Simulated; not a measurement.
# LiVPO5: paramagnetic NMR shifts

Aim: the shifts that the unpaired electrons of V give to the NMR lines of 7Li, 31P and 17O in LiVPO5 at 320 K.

Calculated with an electronic-structure code; DFT, r2SCAN, plane-wave PAW, default files (PAW set soft_2), collinear spin, scalar-relativistic.

## Step 1: Set-up

The structure is orthorhombic, space group Aem2 (No. 39). The conventional cell has a = 4.590 Å, b = 8.828 Å, c = 9.067 Å, α = 90.00°, β = 90.00°, γ = 90.00°. Nearest to V lie 5 O at 1.60 to 1.99 Å. P has 4 O at 1.54 Å nearest. O has 1 P at 1.54 Å and 1 V at 1.99 Å and 1 Li at 2.10 Å nearest. Nearest to O lie 1 V at 1.60 Å and 1 Li at 2.41 Å. Nearest to Li lie 5 O at 2.10 to 2.41 Å. Farther neighbours and most contacts between anions are not listed.

The cell is a computed entry of the Materials Project; it need not be the form that is stable at ambient conditions. The atoms were relaxed beforehand at this level of theory at fixed cell, with all moments parallel.

## Step 2: All moments parallel

The hyperfine field is read from the state with all V moments parallel, which stands for the saturated paramagnet.

Contents of input.yaml:

```yaml
crystal:
  lattice:
    - [4.590084, 0.0, 0.0]
    - [0.0, 4.413794, 4.533631]
    - [0.0, -4.413794, 4.533631]
  atoms:
    - { symbol: V, position: [0.4218770892, 0.2476202843, 0.7476202843], spin: 1.0 }
    - { symbol: V, position: [0.5781229108, 0.7476202843, 0.2476202843], spin: 1.0 }
    - { symbol: P, position: [0.5, 0.2471080991, 0.2471080991] }
    - { symbol: P, position: [0.5, 0.7471080991, 0.7471080991] }
    - { symbol: O, position: [0.6971138944, 0.4447180015, 0.2412567291] }
    - { symbol: O, position: [0.7700197199, 0.2512077037, 0.7512077037] }
    - { symbol: O, position: [0.3012657941, 0.2521631514, 0.0501704998] }
    - { symbol: O, position: [0.3028861056, 0.2412567291, 0.4447180015] }
    - { symbol: O, position: [0.6987342059, 0.0501704998, 0.2521631514] }
    - { symbol: O, position: [0.3028861056, 0.9447180015, 0.7412567291] }
    - { symbol: O, position: [0.6987342059, 0.7521631514, 0.5501704998] }
    - { symbol: O, position: [0.2299802801, 0.7512077037, 0.2512077037] }
    - { symbol: O, position: [0.6971138944, 0.7412567291, 0.9447180015] }
    - { symbol: O, position: [0.3012657941, 0.5501704998, 0.7521631514] }
    - { symbol: Li, position: [0.9924285869, 0.4917555312, 0.9917555312] }
    - { symbol: Li, position: [0.0075714131, 0.9917555312, 0.4917555312] }
magnetization:
  spin_polarized: true
kpoints:
  mp_grid: { grid: [5, 4, 4] }
scf:
  lower_state_search: "off"
  occupations: { method: fermi_dirac, width: 0.02 }
hamiltonian:
  xc: r2scan
output:
  efg:
    contact_densities: true
    quadrupole_moments_barn: { V: -0.052, O: -0.02558, Li: -0.0401 }
  forces: false
  write_density: true
  write_potential: true
  elf: true
  volumetric_format: npy
```

Launch:

```bash
$ dft run input.yaml --threads 4 --pin off --max-ram 8192MiB --backend cpu --events-out ev --progress --plain --runs-dir out
```

Numbers of over 12 decimals in the logs are rounded to 6 here.

Output:

```text
[a pick of lines, long numbers rounded; other set-up, energy and force rows are left out]
Functional definition: r2SCAN
Crystal: 16 atoms, lattice volume = 183.700 Å³
Basis set: ecut = 500 eV, 4685 PW (Γ), exchange–correlation on 144×192×192 points (64 copies of the dense FFT grid, shifted against one another)
Symmetry: 4 space group operations
Magnetic group: BNS 39.195 (UNI 293), of the structure as read, at distance tolerance 5.7e-5 Å
k-points: 21 of 80 (time reversal used)
Functional: x = r2scan, c = r2scan; τ floored in thin density (d = 2e-4 eV/Å³)
SCF iter   1: F=-13433.919994 eV  HF=-13468.566170 eV  |F-HF|=3.46e1  |Δ(HF+E_count)|=         —  Δρ=7.52e-2 (↑7.52e-2 ↓6.06e-2)  dr2=4.37e1  dr2_τ=5.89e-1  dr2_m=4.76e-1  M=2.000 μB ∫|m|=2.873 μB  β_m=1.00  ethr=3.10e-3  ⟨swp⟩=7.0  Hψ=12422  notcnv=0  defer=53
preconditioner: auto → Resta (q_TF=auto, 2.473 Å⁻¹)  ε∞=4.3  [insulator: Δε(μ)=0.498 eV  Ē_g=13.639 eV  σ=0.020 eV  W_gap=1.00  n_scr=46 (ndim 8)  ℏωp=24.8 eV  f_vac=0.020  D(μ)=0.00/eV (n_scr^D=0)  ε∞_Penn≈4.3]
SCF iter   2: F=-13458.556342 eV  HF=-13463.946306 eV  |F-HF|=5.39e0  |Δ(HF+E_count)|=    4.62e0  Δρ=4.16e-2 (↑4.16e-2 ↓3.67e-2)  dr2=1.02e1  dr2_τ=2.31e-1  dr2_m=6.88e-2  M=2.000 μB ∫|m|=2.535 μB  β_m=0.30  ethr=3.10e-3  ⟨swp⟩=3.7  Hψ=6465  notcnv=0  defer=334  κ⁻¹=1.0e0(r=1)
SCF iter   3: F=-13462.137081 eV  HF=-13463.142507 eV  |F-HF|=1.01e0  |Δ(HF+E_count)|=   8.04e-1  Δρ=2.35e-2 (↑2.35e-2 ↓2.11e-2)  dr2=3.49e0  dr2_τ=5.29e-2  dr2_m=2.95e-2  M=2.000 μB ∫|m|=2.634 μB  β_m=1.00  ethr=3.10e-3  ⟨swp⟩=2.8  Hψ=5021  notcnv=0  defer=334  κ⁻¹=3.9e-2(r=2)
SCF iter   4: F=-13463.015201 eV  HF=-13463.006030 eV  |F-HF|=9.17e-3  |Δ(HF+E_count)|=   1.36e-1  Δρ=1.20e-2 (↑1.20e-2 ↓1.14e-2)  dr2=6.06e-1  dr2_τ=2.54e-2  dr2_m=1.60e-3  M=2.000 μB ∫|m|=2.646 μB  β_m=1.00  ethr=3.10e-3  ⟨swp⟩=2.9  Hψ=5260  notcnv=0  defer=345  κ⁻¹=7.7e-4(r=3)
SCF iter   5: F=-13462.891638 eV  HF=-13463.225887 eV  |F-HF|=3.34e-1  |Δ(HF+E_count)|=   2.20e-1  Δρ=8.48e-3 (↑8.48e-3 ↓6.57e-3)  dr2=4.94e-1  dr2_τ=9.35e-3  dr2_m=1.93e-3  M=2.000 μB ∫|m|=2.570 μB  β_m=0.30  ethr=5.95e-4  ⟨swp⟩=3.0  Hψ=4484  notcnv=0  defer=345  κ⁻¹=8.6e-5(r=4)
SCF iter   6: F=-13463.231982 eV  HF=-13463.206530 eV  |F-HF|=2.55e-2  |Δ(HF+E_count)|=   1.94e-2  Δρ=1.64e-3 (↑1.64e-3 ↓1.60e-3)  dr2=1.99e-2  dr2_τ=1.59e-3  dr2_m=8.77e-5  M=2.000 μB ∫|m|=2.606 μB  β_m=1.00  ethr=4.85e-4  ⟨swp⟩=2.2  Hψ=3853  notcnv=0  defer=345  κ⁻¹=2.2e-5(r=5)
SCF iter   7: F=-13463.239486 eV  HF=-13463.223391 eV  |F-HF|=1.61e-2  |Δ(HF+E_count)|=   1.69e-2  Δρ=6.90e-4 (↑6.90e-4 ↓6.26e-4)  dr2=3.46e-3  dr2_τ=1.06e-4  dr2_m=1.91e-5  M=2.000 μB ∫|m|=2.611 μB  β_m=1.00  ethr=1.95e-5  ⟨swp⟩=3.2  Hψ=4822  notcnv=0  defer=370  κ⁻¹=1.7e-5(r=6)
SCF iter   8: F=-13463.234890 eV  HF=-13463.233530 eV  |F-HF|=1.36e-3  |Δ(HF+E_count)|=   1.01e-2  Δρ=1.11e-3 (↑1.11e-3 ↓9.31e-4)  dr2=8.92e-3  dr2_τ=6.74e-5  dr2_m=2.32e-5  M=2.000 μB ∫|m|=2.615 μB  β_m=1.00  ethr=3.39e-6  ⟨swp⟩=2.4  Hψ=4766  notcnv=0  defer=378  κ⁻¹=1.1e-6(r=7)
SCF iter   9: F=-13463.240356 eV  HF=-13463.237127 eV  |F-HF|=3.23e-3  |Δ(HF+E_count)|=   3.60e-3  Δρ=4.74e-4 (↑4.74e-4 ↓3.02e-4)  dr2=1.07e-3  dr2_τ=6.58e-5  dr2_m=1.83e-5  M=2.000 μB ∫|m|=2.607 μB  β_m=0.30  ethr=3.39e-6  ⟨swp⟩=2.0  Hψ=5042  notcnv=0  defer=378  κ⁻¹=4.1e-8(r=8)
SCF iter  10: F=-13463.241332 eV  HF=-13463.239168 eV  |F-HF|=2.16e-3  |Δ(HF+E_count)|=   2.04e-3  Δρ=1.44e-4 (↑1.44e-4 ↓1.38e-4)  dr2=7.73e-5  dr2_τ=6.42e-6  dr2_m=4.68e-6  M=2.000 μB ∫|m|=2.609 μB  β_m=0.30  ethr=1.05e-6  ⟨swp⟩=2.2  Hψ=5412  notcnv=0  defer=378  κ⁻¹=1.4e-7(r=8)
SCF iter  11: F=-13463.241649 eV  HF=-13463.240517 eV  |F-HF|=1.13e-3  |Δ(HF+E_count)|=   1.35e-3  Δρ=7.03e-5 (↑7.03e-5 ↓6.31e-5)  dr2=8.20e-6  dr2_τ=7.32e-7  dr2_m=4.60e-6  M=2.000 μB ∫|m|=2.608 μB  β_m=1.20  ethr=7.58e-8  ⟨swp⟩=2.3  Hψ=4850  notcnv=0  defer=378
SCF iter  12: F=-13463.241682 eV  HF=-13463.241089 eV  |F-HF|=5.94e-4  |Δ(HF+E_count)|=   5.71e-4  Δρ=3.84e-5 (↑3.84e-5 ↓3.26e-5)  dr2=6.95e-6  dr2_τ=1.80e-7  dr2_m=2.97e-7  M=2.000 μB ∫|m|=2.608 μB  β_m=1.20  ethr=8.03e-9  ⟨swp⟩=2.2  Hψ=4651  notcnv=0  defer=378  κ⁻¹=1.0e0(r=1)
SCF iter  13: F=-13463.241697 eV  HF=-13463.241369 eV  |F-HF|=3.28e-4  |Δ(HF+E_count)|=   2.80e-4  Δρ=2.94e-5 (↑2.94e-5 ↓2.43e-5)  dr2=4.21e-6  dr2_τ=9.88e-8  dr2_m=1.33e-7  M=2.000 μB ∫|m|=2.607 μB  β_m=1.20  ethr=6.81e-9  ⟨swp⟩=2.0  Hψ=4594  notcnv=0  defer=378  κ⁻¹=7.4e-2(r=2)
SCF iter  14: F=-13463.241715 eV  HF=-13463.241706 eV  |F-HF|=8.78e-6  |Δ(HF+E_count)|=   3.37e-4  Δρ=1.25e-5 (↑1.25e-5 ↓1.15e-5)  dr2=1.16e-6  dr2_τ=2.22e-8  dr2_m=4.47e-9  M=2.000 μB ∫|m|=2.607 μB  β_m=1.20  ethr=4.13e-9  ⟨swp⟩=2.7  Hψ=4971  notcnv=0  defer=378  κ⁻¹=1.4e-2(r=3)
SCF iter  15: F=-13463.241715 eV  HF=-13463.241703 eV  |F-HF|=1.25e-5  |Δ(HF+E_count)|=   3.46e-6  Δρ=6.71e-6 (↑6.12e-6 ↓6.71e-6)  dr2=2.40e-7  dr2_τ=6.95e-9  dr2_m=2.02e-9  M=2.000 μB ∫|m|=2.607 μB  β_m=1.20  ethr=1.14e-9  ⟨swp⟩=2.7  Hψ=4924  notcnv=0  defer=378  κ⁻¹=1.0e-2(r=4)
SCF iter  16: F=-13463.241715 eV  HF=-13463.241711 eV  |F-HF|=4.49e-6  |Δ(HF+E_count)|=   8.37e-6  Δρ=2.72e-6 (↑2.72e-6 ↓2.54e-6)  dr2=3.69e-8  dr2_τ=8.60e-10  dr2_m=1.04e-9  M=2.000 μB ∫|m|=2.607 μB  β_m=1.20  ethr=9.80e-11  ⟨swp⟩=14.8  Hψ=14313  notcnv=0  κ⁻¹=1.0e-3(r=5)
[...]
SCF converged after 18 iterations
Magnetization: 2.0000 μB (52.0000 up, 50.0000 down)
Absolute magnetization: 2.6091 μB (∫|ρ↑−ρ↓|, with the PAW one-centre terms)
Per-site moments (μB) at R_I (Å): [(0.699454, 0.659313), (0.699454, 0.659313), (0.00128455, 0.636490), (0.00128455, 0.636490), (0.00709092, 0.636490), (-0.102881, 0.659313), (0.00742982, 0.636876), (0.00709092, 0.636490), (0.00742982, 0.636876), (0.00709092, 0.636490), (0.00742982, 0.636876), (-0.102881, 0.659313), (0.00709092, 0.636490), (0.00742982, 0.636876), (0.000768601, 0.864587), (0.000768601, 0.864587)]
Free energy (F): -13463.241716 eV
Fermi energy:    6.536830 eV
--- PAW observables at the nuclei: V_zz in 10²¹ V/m², potentials from the cell's mean, atoms counted from 1 ---
  atom   1  V  V_zz =    +9.910198   η = 0.0029   by run symmetry: allowed   C_q = -12.4606 MHz
            electrostatic potential = -2685.027327 V   contact ρ = 65938.432701 e/Å³   contact ρ_s (e/Å³): all electrons -1.174660, valence +0.859428
  atom   2  V  V_zz =    +9.910198   η = 0.0029   by run symmetry: allowed   C_q = -12.4606 MHz
            electrostatic potential = -2685.027327 V   contact ρ = 65938.432701 e/Å³   contact ρ_s (e/Å³): all electrons -1.174660, valence +0.859428
  atom   3  P  V_zz =    +1.065926   η = 0.9533   by run symmetry: allowed
            electrostatic potential = -1487.912883 V   contact ρ = 15981.991400 e/Å³   contact ρ_s (e/Å³): all electrons +0.014941, valence +0.012667
  atom   4  P  V_zz =    +1.065926   η = 0.9533   by run symmetry: allowed
            electrostatic potential = -1487.912883 V   contact ρ = 15981.991400 e/Å³   contact ρ_s (e/Å³): all electrons +0.014941, valence +0.012667
  atom   5  O  V_zz =    +9.708811   η = 0.5632   by run symmetry: allowed   C_q = -6.0051 MHz
            electrostatic potential = -620.240370 V   contact ρ = 2150.748687 e/Å³   contact ρ_s (e/Å³): all electrons -0.012268, valence +0.007564
  atom   6  O  V_zz =    -1.359299   η = 0.8684   by run symmetry: allowed   C_q = +0.8408 MHz
            electrostatic potential = -619.709179 V   contact ρ = 2156.053691 e/Å³   contact ρ_s (e/Å³): all electrons -0.120858, valence -0.366258
  atom   7  O  V_zz =    +9.754778   η = 0.5605   by run symmetry: allowed   C_q = -6.0335 MHz
            electrostatic potential = -620.240866 V   contact ρ = 2150.748818 e/Å³   contact ρ_s (e/Å³): all electrons -0.012073, valence +0.008612
  atom   8  O  V_zz =    +9.708811   η = 0.5632   by run symmetry: allowed   C_q = -6.0051 MHz
            electrostatic potential = -620.240370 V   contact ρ = 2150.748687 e/Å³   contact ρ_s (e/Å³): all electrons -0.012268, valence +0.007564
  atom   9  O  V_zz =    +9.754778   η = 0.5605   by run symmetry: allowed   C_q = -6.0335 MHz
            electrostatic potential = -620.240866 V   contact ρ = 2150.748818 e/Å³   contact ρ_s (e/Å³): all electrons -0.012073, valence +0.008612
  atom  10  O  V_zz =    +9.708811   η = 0.5632   by run symmetry: allowed   C_q = -6.0051 MHz
            electrostatic potential = -620.240370 V   contact ρ = 2150.748687 e/Å³   contact ρ_s (e/Å³): all electrons -0.012268, valence +0.007564
  atom  11  O  V_zz =    +9.754778   η = 0.5605   by run symmetry: allowed   C_q = -6.0335 MHz
            electrostatic potential = -620.240866 V   contact ρ = 2150.748818 e/Å³   contact ρ_s (e/Å³): all electrons -0.012073, valence +0.008612
  atom  12  O  V_zz =    -1.359299   η = 0.8684   by run symmetry: allowed   C_q = +0.8408 MHz
            electrostatic potential = -619.709179 V   contact ρ = 2156.053691 e/Å³   contact ρ_s (e/Å³): all electrons -0.120858, valence -0.366258
  atom  13  O  V_zz =    +9.708811   η = 0.5632   by run symmetry: allowed   C_q = -6.0051 MHz
            electrostatic potential = -620.240370 V   contact ρ = 2150.748687 e/Å³   contact ρ_s (e/Å³): all electrons -0.012268, valence +0.007564
  atom  14  O  V_zz =    +9.754778   η = 0.5605   by run symmetry: allowed   C_q = -6.0335 MHz
            electrostatic potential = -620.240866 V   contact ρ = 2150.748818 e/Å³   contact ρ_s (e/Å³): all electrons -0.012073, valence +0.008612
  atom  15  Li V_zz =    +0.217428   η = 0.0328   by run symmetry: allowed   C_q = -0.2108 MHz
            electrostatic potential = -168.667922 V   contact ρ = 93.933326 e/Å³   contact ρ_s (e/Å³): all electrons +0.007323, valence +0.006879
  atom  16  Li V_zz =    +0.217428   η = 0.0328   by run symmetry: allowed   C_q = -0.2108 MHz
            electrostatic potential = -168.667922 V   contact ρ = 93.933326 e/Å³   contact ρ_s (e/Å³): all electrons +0.007323, valence +0.006879
--- Band table (eV; the first three rows and the last of 42) ---
  k-point 0 ↑: bands = ["-62.3457", "-62.3457", "-40.3659", "-40.3658", "-35.5338", "-35.5336", "-34.9860", "-34.9852", "-34.9340", "-34.9329", "-17.5165", "-17.2758", "-15.0519", "-14.9494", "-14.7939", "-14.7893", "-14.7422", "-14.7396", "-13.3894", "-13.3777", "-4.4992", "-3.6073", "-2.4830", "-1.7947", "-1.7131", "-1.3167", "-1.2069", "-1.0102", "-0.0718", "0.1023", "0.4139", "0.5576", "0.8181", "1.2099", "1.2423 [...]
  k-point 1 ↑: bands = ["-62.3457", "-62.3457", "-40.3659", "-40.3658", "-35.5337", "-35.5336", "-34.9859", "-34.9854", "-34.9339", "-34.9331", "-17.4650", "-17.2907", "-15.0758", "-14.9087", "-14.8768", "-14.8107", "-14.7387", "-14.7349", "-13.3832", "-13.3748", "-4.3457", "-3.7105", "-2.3442", "-1.8862", "-1.5284", "-1.2664", "-1.2216", "-1.0347", "0.0292", "0.1846", "0.4848", "0.4993", "0.7293", "1.1617", "1.2201" [...]
  k-point 2 ↑: bands = ["-62.3457", "-62.3457", "-40.3658", "-40.3658", "-35.5337", "-35.5337", "-34.9857", "-34.9857", "-34.9335", "-34.9335", "-17.3593", "-17.3593", "-15.0246", "-15.0246", "-14.8541", "-14.8541", "-14.7336", "-14.7336", "-13.3748", "-13.3748", "-4.0076", "-4.0076", "-2.0516", "-2.0516", "-1.3578", "-1.3578", "-1.0941", "-1.0941", "0.2633", "0.2633", "0.4364", "0.4364", "0.9060", "0.9060", "1.1773" [...]
  k-point 20 ↓: bands = ["-61.1040", "-61.1040", "-40.3644", "-40.3644", "-34.9613", "-34.9612", "-33.3884", "-33.3861", "-33.2789", "-33.2766", "-17.2717", "-17.2024", "-15.1697", "-15.0409", "-14.8715", "-14.7973", "-14.7868", "-14.7047", "-13.5186", "-13.5153", "-4.0587", "-3.6814", "-1.9478", "-1.7722", "-1.7641", "-1.4552", "-0.8696", "-0.8320", "0.1990", "0.2989", "0.3365", "0.5220", "0.6142", "0.6404", "0.6936 [...]
```

Wall time 52 s (4 threads of Arm Neoverse V2, shared host); peak memory 1.2 GiB; 3.4 min of CPU time.

The cell holds 2.00 μB on 2 V, so S = 0.50. The contact field is B = (2μ₀/3) μB ρ_s, 7.769 T for 1 e/Å³, and A_iso = γB/(2πS) sums over all ions. The valence part leaves out the polarisation of the shells that the files keep in the core (H has none; for Li and Na most or all inner electrons count as valence):

| site | atom | atoms in cell | links to V | field (T) | valence part (T) | A_iso (MHz) |
| --- | --- | --- | --- | --- | --- | --- |
| Li | 15 | 2 | 4 V through links of 93 to 94° (4) and 114 to 116° (2) | 0.0569 | 0.0534 | 1.88 |
| P | 3 | 2 | 4 V through links of 128° (4) | 0.116 | 0.0984 | 4.01 |
| O(1) | 5 | 4 | bonded to 1 V at 1.99 Å | -0.0953 | 0.0588 | 1.10 |
| O(2) | 6 | 2 | bonded to 1 V at 1.60 Å | -0.939 | -2.85 | 10.8 |
| O(3) | 7 | 4 | bonded to 1 V at 1.99 Å | -0.0938 | 0.0669 | 1.08 |

Spin density in the ac plane of the conventional cell at fractional y = 0.250, with atoms of V and O and Li within 0.2 Å of it.

Ten even steps from '0' (-0.2 e/Å³) to '9' (1.3 e/Å³), each cell a mean:
```
11111683100001
11112563111111
11111221111111
11111111111111
11111111111111
11111111111111
11111111111111
11111111111111
11111111111111
11111112321111
11000115731111
11000115941111
11000115931111
11111114631111
11111112211111
11111111111111
11111111111111
11111111111111
11111111111111
11111111111111
11111111111111
11111232111111
11112672110011
11111792100001
```
Columns run along a (4.6 Å), rows up along c (9.1 Å), edges of the conventional cell, whose origin can differ from the input's. Atoms in or near the plane, at fractional coordinates: V at (0.42, 0.00), V at (0.58, 0.50), O at (0.77, 0.00), O at (0.23, 0.50), Li at (0.99, 0.24), Li at (0.01, 0.74).

[end of part 1 of 2]

[Logs are printed without paths, hosts, clocks, repeated set-up lines and the standing remarks that a program may print on its own settings, such as how far it seeks lower states.]

[Hosts, paths, dates, database ids (printed as entryN), source tags and the programs' standing remarks are cut or masked in the printed files.]
